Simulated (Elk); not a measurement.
# SrMn2P2: which magnetic order is lowest

Does SrMn2P2 prefer parallel or opposed moments, or none?

Program: Elk 11.2.3 (patched build). Level of theory: PBE; all-electron APW+lo, Dirac cores, scalar-relativistic bands. Results are calculated unless marked as measured.

**1. Set-up**

Symmetry: P-3m1, No. 164, trigonal system. The conventional cell has a = 3.852 Å, b = 3.852 Å, c = 7.126 Å, α = 90.00°, β = 90.00°, γ = 120.00°. Sr has 6 P at 3.06 Å nearest. Mn has 4 P at 2.27 to 2.32 Å nearest. P has 4 Mn at 2.27 to 2.32 Å and 3 Sr at 3.06 Å nearest. Farther neighbours are not listed.

The cell comes from a database of computed structures and need not be the stable phase.

**2. Start 1: ferro ++**

The parallel start comes first: it fits the smallest cell, keeps the most symmetry and shows whether parallel moments form.

The last three numbers of an atom's line are a seed field in its sphere. It points against the wanted moment and shrinks by the factor reducebf each loop.

The input, elk.in:

```
tasks
  0
  33
  73

xctype
  20

reducebf
  0.5

epsengy
  1e-05

maxscl
  100

rgkmax
  7.0

nempty
  12

swidth
  0.003

lmaxi
  3

spinpol
  .true.

sppath
  './'

avec
  7.27870795991 0.00000000000 0.00000000000
  -3.63935397995 6.30354600004 0.00000000000
  0.00000000000 0.00000000000 13.46571026337

atoms
  3
  'Sr.in'
  1
  0.0000000000 0.0000000000 0.0000000000   0.000000 0.000000 0.000000
  'Mn.in'
  2
  0.6666666700 0.3333333300 0.3877740000   0.000000 0.000000 -0.175000
  0.3333333300 0.6666666700 0.6122260000   0.000000 0.000000 -0.175000
  'P.in'
  2
  0.6666666700 0.3333333300 0.7059410000   0.000000 0.000000 0.000000
  0.3333333300 0.6666666700 0.2940590000   0.000000 0.000000 0.000000

ngridk
  8 8 4

plot3d
  0 0 0
  1 0 0
  0 1 0
  0 0 1
  20 20 36
```

Command:

```bash
> OMP_NUM_THREADS=4 elk
```

Numbers of over 12 decimals in the logs are rounded to 6 here.

The log of the run:

```text
Warning(gndstate): core states of species 3 leak from the muffin-tin :   0.8762821271E-03

--- INFO.OUT ---
┌─────────────────────────┐
│ Elk code version 11.2.3 │
└─────────────────────────┘

All units are atomic (Hartree, Bohr, etc.)

┌─────────────────────────────────────────────────┐
│ Ground-state run starting from atomic densities │
└─────────────────────────────────────────────────┘

Lattice vectors :
   7.278707960       0.000000000       0.000000000
  -3.639353980       6.303546000       0.000000000
   0.000000000       0.000000000       13.46571026

Reciprocal lattice vectors :
  0.8632281089      0.4983849810      -0.000000000
   0.000000000      0.9967699620       0.000000000
   0.000000000      -0.000000000      0.4666063048

Unit cell volume      :    617.8292806
Brillouin zone volume :   0.4014866586

Muffin-tin inner radius fraction :   0.1000000000E-01

Nuclei treated as point charges

Species : 1 (Sr)
 parameters loaded from : Sr.in
 name : strontium
 nuclear charge    :   -38.00000000
 electronic charge :    38.00000000
 atomic mass :    159721.4892
 muffin-tin radius :    2.600000000
 number of radial points in muffin-tin :   1193
 inner part over the whole radius :   0.9909106339E-02
 number on inner part of muffin-tin    :    847
 approximate nuclear radius :   0.8067967193E-04
 number of mesh points to nuclear radius :    415
 atomic positions (lattice), magnetic fields (Cartesian) :
  1 :   0.00000000  0.00000000  0.00000000    0.00000000  0.00000000  0.00000000

Species : 2 (Mn)
 parameters loaded from : Mn.in
 name : manganese
 nuclear charge    :   -25.00000000
 electronic charge :    25.00000000
 atomic mass :    100145.9370
 muffin-tin radius :    2.209223289
 number of radial points in muffin-tin :    993
 inner part over the whole radius :   0.9885921301E-02
 number on inner part of muffin-tin    :    698
 approximate nuclear radius :   0.7074591925E-04
 number of mesh points to nuclear radius :    332
 atomic positions (lattice), magnetic fields (Cartesian) :
  1 :  -0.33333333  0.33333333  0.38777400    0.00000000  0.00000000 -0.17500000
  2 :   0.33333333 -0.33333333 -0.38777400    0.00000000  0.00000000 -0.17500000

Species : 3 (P)
 parameters loaded from : P.in
 name : phosphorus
 nuclear charge    :   -15.00000000
 electronic charge :    15.00000000
 atomic mass :    56461.71230
 muffin-tin radius :    2.025121348
 number of radial points in muffin-tin :    793
 inner part over the whole radius :   0.9854957698E-02
 number on inner part of muffin-tin    :    552
 approximate nuclear radius :   0.6081821256E-04
 number of mesh points to nuclear radius :    250
 atomic positions (lattice), magnetic fields (Cartesian) :
  1 :  -0.33333333  0.33333333 -0.29405900    0.00000000  0.00000000  0.00000000
  2 :   0.33333333 -0.33333333  0.29405900    0.00000000  0.00000000  0.00000000

Total number of atoms per unit cell :    5
Total muffin-tin volume :    233.5312778
 ratio of muffin-tin to unit cell volume :   0.3779867435

Spin treatment :
 spin-polarised
 global magnetic field (Cartesian) :    0.000000000       0.000000000       0.000000000
 collinear magnetisation in z-direction

Number of Bravais lattice symmetries :   24
Number of crystal symmetries         :   12
Crystal has inversion symmetry
Real symmetric eigensolver will be used

k-point grid :      8     8     4
k-point offset :    0.000000000       0.000000000       0.000000000
k-point set is reduced with full crystal symmetry group
Total number of k-points :       35

Muffin-tin radius times maximum |G+k| :    7.000000000
 using average radius
Maximum |G+k| for APW functions       :    3.162072684
Maximum (1/2)|G+k|²                   :    4.999351829
Maximum |G| for potential and density :    12.00000000
Constant for pseudocharge density :    8
 order of it for each species :   15  15  15
 order of it for pair densities of each species (exact exchange by exxq0 0: 15) :   13  10   7
Radial integration step length :    1

G-vector grid sizes :     28    28    54
Number of G-vectors :    17979

Maximum angular momentum used for
 APW functions            :    8
 outer part of muffin-tin :    6
 inner part of muffin-tin :    3

Total nuclear charge    :   -118.0000000
Total core charge       :    68.00000000
Total valence charge    :    50.00000000
Total excess charge     :    0.000000000
Total electronic charge :    118.0000000

Effective Wigner radius, rₛ :    1.077207305

Number of empty states         :     60
Total number of valence states :    172
Total number of core states    :     68

Third-order local-orbitals added for an l without core states : T
Total number of local-orbitals :     64

Exchange-correlation functional :     20     0     0
 Perdew-Burke-Ernzerhof, Phys. Rev. Lett. 77, 3865 (1996)
 gradient requirement :    1
 generalised gradient approximation (GGA)

Smearing type :    3
 Fermi-Dirac
Smearing width :   0.3000000000E-02
Effective electronic temperature (K) :    947.3250744

Mixing type :    3
 Broyden mixing, J. Phys. A: Math. Gen. 17, L317 (1984)

Kohn-Sham potential initialised from atomic data

┌──────────────────────────────┐
│ Self-consistent loop started │
└──────────────────────────────┘

┌─────────────────┐
│ Loop number : 1 │
└─────────────────┘

Energies :
 Fermi                       :     0.159115
 sum of occupied eigenvalues :     -3605.3729970779
 electron kinetic            :      6308.4937052433
 core electron kinetic       :      6006.1736447366
 Coulomb                     :     -12234.606985916
 Coulomb potential           :     -9566.2998512064
 nuclear-nuclear             :     -836.49162167541
 electron-nuclear            :     -13249.663949633
 Hartree                     :      1851.5485853919
 Madelung                    :     -7451.4570603131
 xc potential                :     -347.35625519843
 xc effective B-field        :    -0.193573
 external B-field            :      0.000000
 exchange                    :     -251.24729540651
 correlation                 :     -5.379155
 electron entropic           :    -0.25551700532637E-02
 total energy                :     -6182.7422865903
 (external B-field energy excluded from total)

Density of states at Fermi energy :    82.72983923
 (states/Hartree/unit cell)

Estimated indirect band gap :   0.4577797827E-03
 from k-point 10 to k-point 6
Estimated direct band gap   :   0.5749809211E-02
 at k-point 10

Charges :
 core                        :    68.00000000
 valence                     :    50.00000000
 interstitial                :    8.699332359
 muffin-tins (core leakage)
  species : 1 (Sr)
   atom 1                    :    35.91316971     (  0.2902403400E-04)
  species : 2 (Mn)
[...]
atom 2                    :    2.202637886
  species : 3 (P)
   atom 1                    :  -0.7420773154E-01
   atom 2                    :  -0.7420773154E-01
 total in muffin-tins        :    4.257169195
 total moment                :    4.410977338

┌─────────────────┐
│ Loop number : 2 │
└─────────────────┘

Energies :
 Fermi                       :     0.160920
 sum of occupied eigenvalues :     -3605.2350698588
 electron kinetic            :      6309.9225919747
 core electron kinetic       :      6005.9507681511
 Coulomb                     :     -12234.454620994
 Coulomb potential           :     -9566.5801063594
 nuclear-nuclear             :     -836.49162167541
 electron-nuclear            :     -13249.074232042
 Hartree                     :      1851.1112327242
 Madelung                    :     -7451.1645678139
 xc potential                :     -348.39429663932
 xc effective B-field        :    -0.193295
 external B-field            :      0.000000
 exchange                    :     -251.22464544150
 correlation                 :     -5.379067
 electron entropic           :    -0.25847313293481E-02
 total energy                :     -6181.1383260706
 (external B-field energy excluded from total)

Density of states at Fermi energy :    83.98189062
 (states/Hartree/unit cell)

Estimated indirect band gap :   0.4687420227E-03
 from k-point 8 to k-point 6
Estimated direct band gap   :   0.6022861688E-02
 at k-point 10

Charges :
 core                        :    68.00000000
 valence                     :    50.00000000
 interstitial                :    8.720395901
 muffin-tins (core leakage)
  species : 1 (Sr)
   atom 1                    :    35.91955912     (  0.2901075798E-04)
  species : 2 (Mn)
   atom 1                    :    23.67870342     ( -0.2199024145E-06)
   atom 2                    :    23.67870342     ( -0.2199024145E-06)
  species : 3 (P)
   atom 1                    :    13.00131907     (  0.8911284173E-03)
   atom 2                    :    13.00131907     (  0.8911284173E-03)
 total in muffin-tins        :    109.2796041
 total calculated charge     :    117.9979490
 total charge                :    118.0000000
 error                       :   0.2050995147E-02

Moments :
 interstitial                :   0.1545150948
 muffin-tins
  species : 1 (Sr)
   atom 1                    :   0.2605988685E-03
  species : 2 (Mn)
   atom 1                    :    2.200741360
   atom 2                    :    2.200741360
  species : 3 (P)
   atom 1                    :  -0.7417043373E-01
   atom 2                    :  -0.7417043373E-01
 total in muffin-tins        :    4.253402451
 total moment                :    4.407917545

RMS change in Kohn-Sham potential (target) :    4.051072613     (  0.1000000000E-05)
Absolute change in total energy (target)   :    1.603960520     (  0.1000000000E-04)

[... loops 3 to 20 left out ...]

┌──────────────────┐
│ Loop number : 21 │
└──────────────────┘

Energies :
 Fermi                       :     0.274959
 sum of occupied eigenvalues :     -3593.7922920407
 electron kinetic            :      6308.2107105657
 core electron kinetic       :      6005.4900859947
 Coulomb                     :     -12233.277253259
 Coulomb potential           :     -9569.0463443784
 nuclear-nuclear             :     -836.49162167541
 electron-nuclear            :     -13244.139720919
 Hartree                     :      1847.3540893362
 Madelung                    :     -7448.7540810695
 xc potential                :     -332.78409796191
 xc effective B-field        :    -0.172561
 external B-field            :      0.000000
 exchange                    :     -251.01090094456
 correlation                 :     -5.383148
 electron entropic           :    -0.28526975523289E-02
 total energy                :     -6181.4634440586
 (external B-field energy excluded from total)

Density of states at Fermi energy :    96.28026524
 (states/Hartree/unit cell)

Estimated indirect band gap :   0.8792473603E-03
 from k-point 6 to k-point 28
Estimated direct band gap   :   0.5419231150E-02
 at k-point 34

Charges :
 core                        :    68.00000000
 valence                     :    50.00000000
 interstitial                :    9.034032898
 muffin-tins (core leakage)
  species : 1 (Sr)
   atom 1                    :    36.04966486     (  0.2855324757E-04)
  species : 2 (Mn)
   atom 1                    :    23.53028559     ( -0.2199031606E-06)
   atom 2                    :    23.53028559     ( -0.2199031606E-06)
  species : 3 (P)
   atom 1                    :    12.92786553     (  0.8762820402E-03)
   atom 2                    :    12.92786553     (  0.8762820402E-03)
 total in muffin-tins        :    108.9659671
 total calculated charge     :    117.9979893
 total charge                :    118.0000000
 error                       :   0.2010675084E-02

Moments :
 interstitial                :   0.1985522554
 muffin-tins
  species : 1 (Sr)
   atom 1                    :   0.5958323981E-03
  species : 2 (Mn)
   atom 1                    :    2.059510680
   atom 2                    :    2.059510680
  species : 3 (P)
   atom 1                    :  -0.9102614590E-01
   atom 2                    :  -0.9102614590E-01
 total in muffin-tins        :    3.937564901
 total moment                :    4.136117157

RMS change in Kohn-Sham potential (target) :   0.4644418723E-06 (  0.1000000000E-05)
Absolute change in total energy (target)   :   0.1484086170E-06 (  0.1000000000E-04)

Convergence targets achieved

┌──────────────────┐
│ Loop number : 22 │
└──────────────────┘

Energies :
 Fermi                       :     0.274959
 sum of occupied eigenvalues :     -3593.7922907288
 electron kinetic            :      6308.2107194458
 core electron kinetic       :      6005.4900824258
 Coulomb                     :     -12233.277264590
 Coulomb potential           :     -9569.0463544935
 nuclear-nuclear             :     -836.49162167541
 electron-nuclear            :     -13244.139732974
 Hartree                     :      1847.3540900595
 Madelung                    :     -7448.7540873431
 xc potential                :     -332.78409269893
 xc effective B-field        :    -0.172563
 external B-field            :      0.000000
 exchange                    :     -251.01090257888
 correlation                 :     -5.383148
 electron entropic           :    -0.28526704921635E-02
 total energy                :     -6181.4634479700
 (external B-field energy excluded from total)

Density of states at Fermi energy :    96.27916040
 (states/Hartree/unit cell)

Estimated indirect band gap :   0.8792739255E-03
 from k-point 6 to k-point 28
Estimated direct band gap   :   0.5420246478E-02
 at k-point 34

Charges :
 core                        :    68.00000000
 valence                     :    50.00000000
 interstitial                :    9.034033852
 muffin-tins (core leakage)
  species : 1 (Sr)
   atom 1                    :    36.04966584     (  0.2855324485E-04)
  species : 2 (Mn)
   atom 1                    :    23.53028502     ( -0.2199028479E-06)
   atom 2                    :    23.53028502     ( -0.2199028479E-06)
  species : 3 (P)
   atom 1                    :    12.92786513     (  0.8762821271E-03)
   atom 2                    :    12.92786513     (  0.8762821271E-03)
 total in muffin-tins        :    108.9659661
 total calculated charge     :    117.9979893
 total charge                :    118.0000000
 error                       :   0.2010675944E-02

Moments :
 interstitial                :   0.1985710985
 muffin-tins
  species : 1 (Sr)
   atom 1                    :   0.5994144401E-03
  species : 2 (Mn)
   atom 1                    :    2.059523113
   atom 2                    :    2.059523113
  species : 3 (P)
   atom 1                    :  -0.9102744518E-01
   atom 2                    :  -0.9102744518E-01
 total in muffin-tins        :    3.937590750
 total moment                :    4.136161848

┌──────────────────────────────┐
│ Self-consistent loop stopped │
└──────────────────────────────┘

Warning : core states of species 3 leak from the muffin-tin :   0.8762821271E-03

Wrote STATE.OUT
```

Wall time 3.6 min (4 threads of Arm Neoverse V2, shared host); peak memory 0.46 GiB.

Spin moment in the muffin-tin sphere by atom:

```tsv
atom	spin moment in the muffin-tin sphere (μB)
Sr1	0.00
Mn2	2.06
Mn3	2.06
P4	-0.09
P5	-0.09
```

Numbers from this step:

- density of states at the Fermi level: 3.538 states/eV/cell
- moment between the spheres: 0.1986 μB
- magnetization: 4.136 μB
- final state: ferromagnetic

After 22 cycles the largest moment stands at 2.06 μB.

[end of part 1 of 3]

[Logs and program files are shortened in this print: banners, set-up blocks, solver, clock and traceback lines can be left out without a mark of their own.]

[Logs are printed without paths, hosts, clocks, repeated set-up lines and the standing remarks that a program may print on its own settings, such as how far it seeks lower states.]

[Hosts, paths, dates, database ids (printed as entryN), source tags and the programs' standing remarks are cut or masked in the printed files.]

[Where a cell is said to come from a database of computed structures, the database is the Materials Project.]
